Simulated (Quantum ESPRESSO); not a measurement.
# Magnetic state of BaFeO3 from several starts, part 3 of 3

Does BaFeO3 prefer parallel or opposed moments, or none?

Quantum ESPRESSO 7.5; PBE with U = 4.5 eV on Fe d (ortho-atomic projectors); plane waves with GBRV 1.5 PBE potentials, no spin-orbit coupling.

So far, absolute magnetization (μB): step 2 (run 1 (ferro +)) 4.38.

### Step 5. Run 4 (antiferro q=(0,0,1/2) +−)

This order needs a doubled cell of 10 atoms.

Contents of pw.in:

```
&CONTROL
  calculation = 'scf'
  prefix = 'pwscf'
  outdir = './tmp'
  pseudo_dir = './pseudo'
  disk_io = 'nowf'
/
&SYSTEM
  ibrav = 0
  celldm(1) = 8
  nat = 10
  ntyp = 4
  ecutwfc = 40
  ecutrho = 280
  nbnd = 58
  occupations = 'smearing'
  smearing = 'fd'
  degauss = 0.00367493
  nspin = 2
  starting_magnetization(1) = 0
  starting_magnetization(2) = 0.25
  starting_magnetization(3) = -0.25
  starting_magnetization(4) = 0
/
&ELECTRONS
  conv_thr = 2d-08
  electron_maxstep = 150
  mixing_beta = 0.3
/
ATOMIC_SPECIES
Ba    137.3270 ba_pbe_v1.uspp.F.UPF
Fe1    55.8450 fe_pbe_v1.5.uspp.F.UPF
Fe2    55.8450 fe_pbe_v1.5.uspp.F.UPF
O      15.9990 o_pbe_v1.2.uspp.F.UPF
CELL_PARAMETERS alat
   0.9334223469669    0.0000000000000    0.0000000000000
   0.0000000000000    0.9334223469669    0.0000000000000
   0.0000000000000    0.0000000000000    1.8668446939339
ATOMIC_POSITIONS crystal
Ba      0.0000000000    0.0000000000    0.0000000000
Ba      0.0000000000    0.0000000000    0.5000000000
Fe1     0.5000000000    0.5000000000    0.2500000000
Fe2     0.5000000000    0.5000000000    0.7500000000
O       0.0000000000    0.5000000000    0.2500000000
O       0.0000000000    0.5000000000    0.7500000000
O       0.5000000000    0.0000000000    0.2500000000
O       0.5000000000    0.0000000000    0.7500000000
O       0.5000000000    0.5000000000    0.0000000000
O       0.5000000000    0.5000000000    0.5000000000
K_POINTS automatic
6 6 3 0 0 0
HUBBARD {ortho-atomic}
U Fe1-3d 4.5000
U Fe2-3d 4.5000
```

Launch:

```
> OMP_NUM_THREADS=1 mpirun -n 4 pw.x -nk 4 -in pw.in > pw.out
```

The program printed:

```text
     [... lines left out ...]
Program PWSCF v.7.5 starts
     [... lines left out ...]
     number of atoms/cell      =           10
     [... lines left out ...]
     number of electrons       =        88.00
     number of Kohn-Sham states=           58
     kinetic-energy cutoff     =      40.0000  Ry
     charge density cutoff     =     280.0000  Ry
     scf convergence threshold =      2.0E-08
     [... lines left out ...]
     16 Sym. Ops., with inversion, found ( 8 have fractional translation)
     [... lines left out ...]
     number of k points=    20  Fermi-Dirac smearing, width (Ry)=  0.0037
     [... lines left out ...]
     iteration # 14     ecut=    40.00 Ry     beta= 0.30
     [... lines left out ...]
     Magnetic moment per site  (integrated on atomic sphere of radius R)
     atom   1 (R=0.272)  charge=  6.7999  magn= -0.0000
     atom   2 (R=0.272)  charge=  6.7999  magn= -0.0000
     atom   3 (R=0.193)  charge= 12.9343  magn=  3.5965
     atom   4 (R=0.193)  charge= 12.9342  magn= -3.5965
     atom   5 (R=0.193)  charge=  5.3951  magn=  0.0630
     atom   6 (R=0.193)  charge=  5.3951  magn= -0.0629
     atom   7 (R=0.193)  charge=  5.3951  magn=  0.0630
     atom   8 (R=0.193)  charge=  5.3951  magn= -0.0629
     atom   9 (R=0.193)  charge=  5.3939  magn=  0.0000
     atom  10 (R=0.193)  charge=  5.3939  magn=  0.0000
     [... lines left out ...]
     Tr[ns(  3)] (up, down, total) =   4.79991  0.93310  5.73301
     [... lines left out ...]
     Tr[ns(  4)] (up, down, total) =   0.93309  4.79990  5.73299
     [... lines left out ...]
     the Fermi energy is    10.6641 ev
!    total energy              =    -835.19258882 Ry
     estimated scf accuracy    <       0.00000001 Ry
     smearing contrib. (-TS)   =      -0.00200459 Ry
     [... lines left out ...]
     total magnetization       =     0.00 Bohr mag/cell
     absolute magnetization    =     8.54 Bohr mag/cell
     convergence has been achieved in  14 iterations
```

It took 61 s on 4 MPI ranks of Intel Xeon Platinum 8375C at 2.90GHz (Ice Lake), shared host; peak memory 0.96 GiB; 4.1 min of CPU time.

Numbers from this step:

```
smearing term TS       : 0.02727 eV
magnetization          : 0 μB
absolute magnetization : 8.542 μB
final state            : antiferromagnetic
largest moment         : 3.597 μB
```

### Step 6. Run 5, typed as no spin polarisation

Contents of pw.in:

```
&CONTROL
  calculation = 'scf'
  prefix = 'pwscf'
  outdir = './tmp'
  pseudo_dir = './pseudo'
  disk_io = 'nowf'
/
&SYSTEM
  ibrav = 0
  celldm(1) = 8
  nat = 5
  ntyp = 3
  ecutwfc = 40
  ecutrho = 280
  nbnd = 31
  occupations = 'smearing'
  smearing = 'fd'
  degauss = 0.00367493
/
&ELECTRONS
  conv_thr = 1d-08
  electron_maxstep = 150
  mixing_beta = 0.3
/
ATOMIC_SPECIES
Ba    137.3270 ba_pbe_v1.uspp.F.UPF
Fe     55.8450 fe_pbe_v1.5.uspp.F.UPF
O      15.9990 o_pbe_v1.2.uspp.F.UPF
CELL_PARAMETERS alat
   0.9334223469669    0.0000000000000    0.0000000000000
   0.0000000000000    0.9334223469669    0.0000000000000
   0.0000000000000    0.0000000000000    0.9334223469669
ATOMIC_POSITIONS crystal
Ba      0.0000000000    0.0000000000    0.0000000000
Fe      0.5000000000    0.5000000000    0.5000000000
O       0.0000000000    0.5000000000    0.5000000000
O       0.5000000000    0.0000000000    0.5000000000
O       0.5000000000    0.5000000000    0.0000000000
K_POINTS automatic
6 6 6 0 0 0
HUBBARD {ortho-atomic}
U Fe-3d 4.5000
```

The program printed:

```text
     [... lines left out ...]
Program PWSCF v.7.5 starts
     [... lines left out ...]
     number of atoms/cell      =            5
     [... lines left out ...]
     number of electrons       =        44.00
     number of Kohn-Sham states=           31
     kinetic-energy cutoff     =      40.0000  Ry
     charge density cutoff     =     280.0000  Ry
     scf convergence threshold =      1.0E-08
     [... lines left out ...]
     48 Sym. Ops., with inversion, found
     [... lines left out ...]
     number of k points=    20  Fermi-Dirac smearing, width (Ry)=  0.0037
     [... lines left out ...]
     iteration # 13     ecut=    40.00 Ry     beta= 0.30
     [... lines left out ...]
     Tr[ns(  2)] =   6.13703
     [... lines left out ...]
     the Fermi energy is    10.4057 ev
!    total energy              =    -417.40207423 Ry
     estimated scf accuracy    <          1.7E-09 Ry
     smearing contrib. (-TS)   =      -0.00549803 Ry
     [... lines left out ...]
     convergence has been achieved in  13 iterations
```

Elapsed: 12 s, on 4 MPI ranks; peak memory 0.42 GiB.

Numbers from this step:

* smearing term TS: 0.07480 eV
* final state: non-magnetic (no spin polarisation)

### Step 7. An input with a fault

As a test, an input with a fault in it is run.

Contents of pw.in:

```
&CONTROL
  calculation = 'scf'
  prefix = 'pwscf'
  outdir = './tmp'
  pseudo_dir = './pseudo'
  disk_io = 'nowf'
/
&SYSTEM
  ibrav = 0
  nat = 5
  ntyp = 4
  ecutwfc = 40
  ecutrho = 280
  nbnd = 33
  occupations = 'smearing'
  smearing = 'fd'
  degauss = 0.00367493
  nspin = 2
  starting_magnetization(1) = 0
  starting_magnetization(2) = 0.25
  starting_magnetization(3) = 0
/
&ELECTRONS
  conv_thr = 1d-08
  electron_maxstep = 60
  mixing_beta = 0.3
/
ATOMIC_SPECIES
Ba    137.3270 ba_pbe_v1.uspp.F.UPF
Fe     55.8450 fe_pbe_v1.5.uspp.F.UPF
O      15.9990 o_pbe_v1.2.uspp.F.UPF
CELL_PARAMETERS angstrom
   3.9515666733    0.0000000000    0.0000000000
   0.0000000000    3.9515666733    0.0000000000
   0.0000000000    0.0000000000    3.9515666733
ATOMIC_POSITIONS crystal
Ba      0.0000000000    0.0000000000    0.0000000000
Fe      0.5000000000    0.5000000000    0.5000000000
O       0.0000000000    0.5000000000    0.5000000000
O       0.5000000000    0.0000000000    0.5000000000
O       0.5000000000    0.5000000000    0.0000000000
K_POINTS automatic
6 6 6 0 0 0
HUBBARD {ortho-atomic}
U Fe-3d 4.5000
```

The program printed:

```text
     [... lines left out ...]
Program PWSCF v.7.5 starts
     Error in routine  card_atomic_species (5010):
     cannot read atomic specie from: CELL_PARAMETERS angstrom
 %%%%%%%%%%%%%%%%%%%%%%%%%%%%%%%%%%%%%%%%%%%%%%%%%%%%%%%%%%%%%%%%%%%%%%%%%%%%%%
     stopping ...
```

It took 0.73 s on 4 MPI ranks; peak memory 0.05 GiB.

The program refused the input before any cycle.

The program's message: “card_atomic_species (5010): cannot read atomic specie from: CELL_PARAMETERS angstrom”

The fault put into the input: a wrong number of types.

### Step 8. The states side by side

An order is kept where moments of 0.15 μB or more survive with the typed signs; meshes match where a doubled cell samples the same k points as the first cell.

Orders:

```csv
start,final state,typed order kept,energy over the lowest (meV a seeded atom),largest site moment (μB),net moment (μB a cell of the first run),mesh matched,CPU time (s)
ferro +,ferromagnetic,yes,0,3.624,4.083,yes,84.39
"antiferro q=(1/2,1/2,1/2) +-",antiferromagnetic,yes,247.8,3.599,0,yes,282.6
"antiferro q=(0,1/2,1/2) +-",antiferromagnetic,yes,150.7,3.599,0,yes,401.9
"antiferro q=(0,0,1/2) +-",antiferromagnetic,yes,81.09,3.597,0,yes,243.8
no spin polarisation,non-magnetic,-,2724,0,0,yes,48.76
```

### Step 9. Occupations of the corrected shells in the lowest state

Occupations of the Hubbard shells:

```csv
block,type,shell,spin,electrons,occupation numbers
2,Fe,3d,up,4.803,0.906 0.906 0.997 0.997 0.997
2,Fe,3d,down,0.9113,0.140 0.140 0.140 0.246 0.246
```

### Step 10. Results

```yaml
lowest_state_found: ferromagnetic (from ferro +)
largest_site_moment: 3.62 μB
next_state_with_moments: antiferromagnetic, 81.1 meV a seeded atom higher
state_without_moments_under_the_same_u: 2724 meV a seeded atom higher
```

In words: Under a U the spinless run pays the Hubbard penalty of a partly filled shell, so its energy overstates what forming the moments gains. This is the lowest of 5 collinear or spinless starts, no proof of the ground state. The smearing term is large for its width, so states at the Fermi level are partly filled: at this level the cell is a metal or has a gap of a few widths at most. In another run degenerate orbitals of a corrected shell are partly filled, so under the U its energy may be too high.

[Logs and program files are shortened in this print: banners, set-up blocks, solver, clock and traceback lines can be left out without a mark of their own.]

[Logs are printed without paths, hosts, clocks, repeated set-up lines and the standing remarks that a program may print on its own settings, such as how far it seeks lower states.]

[Hosts, paths, dates, database ids (printed as entryN), source tags and the programs' standing remarks are cut or masked in the printed files.]

[Where a cell is said to come from a database of computed structures, the database is the Materials Project.]
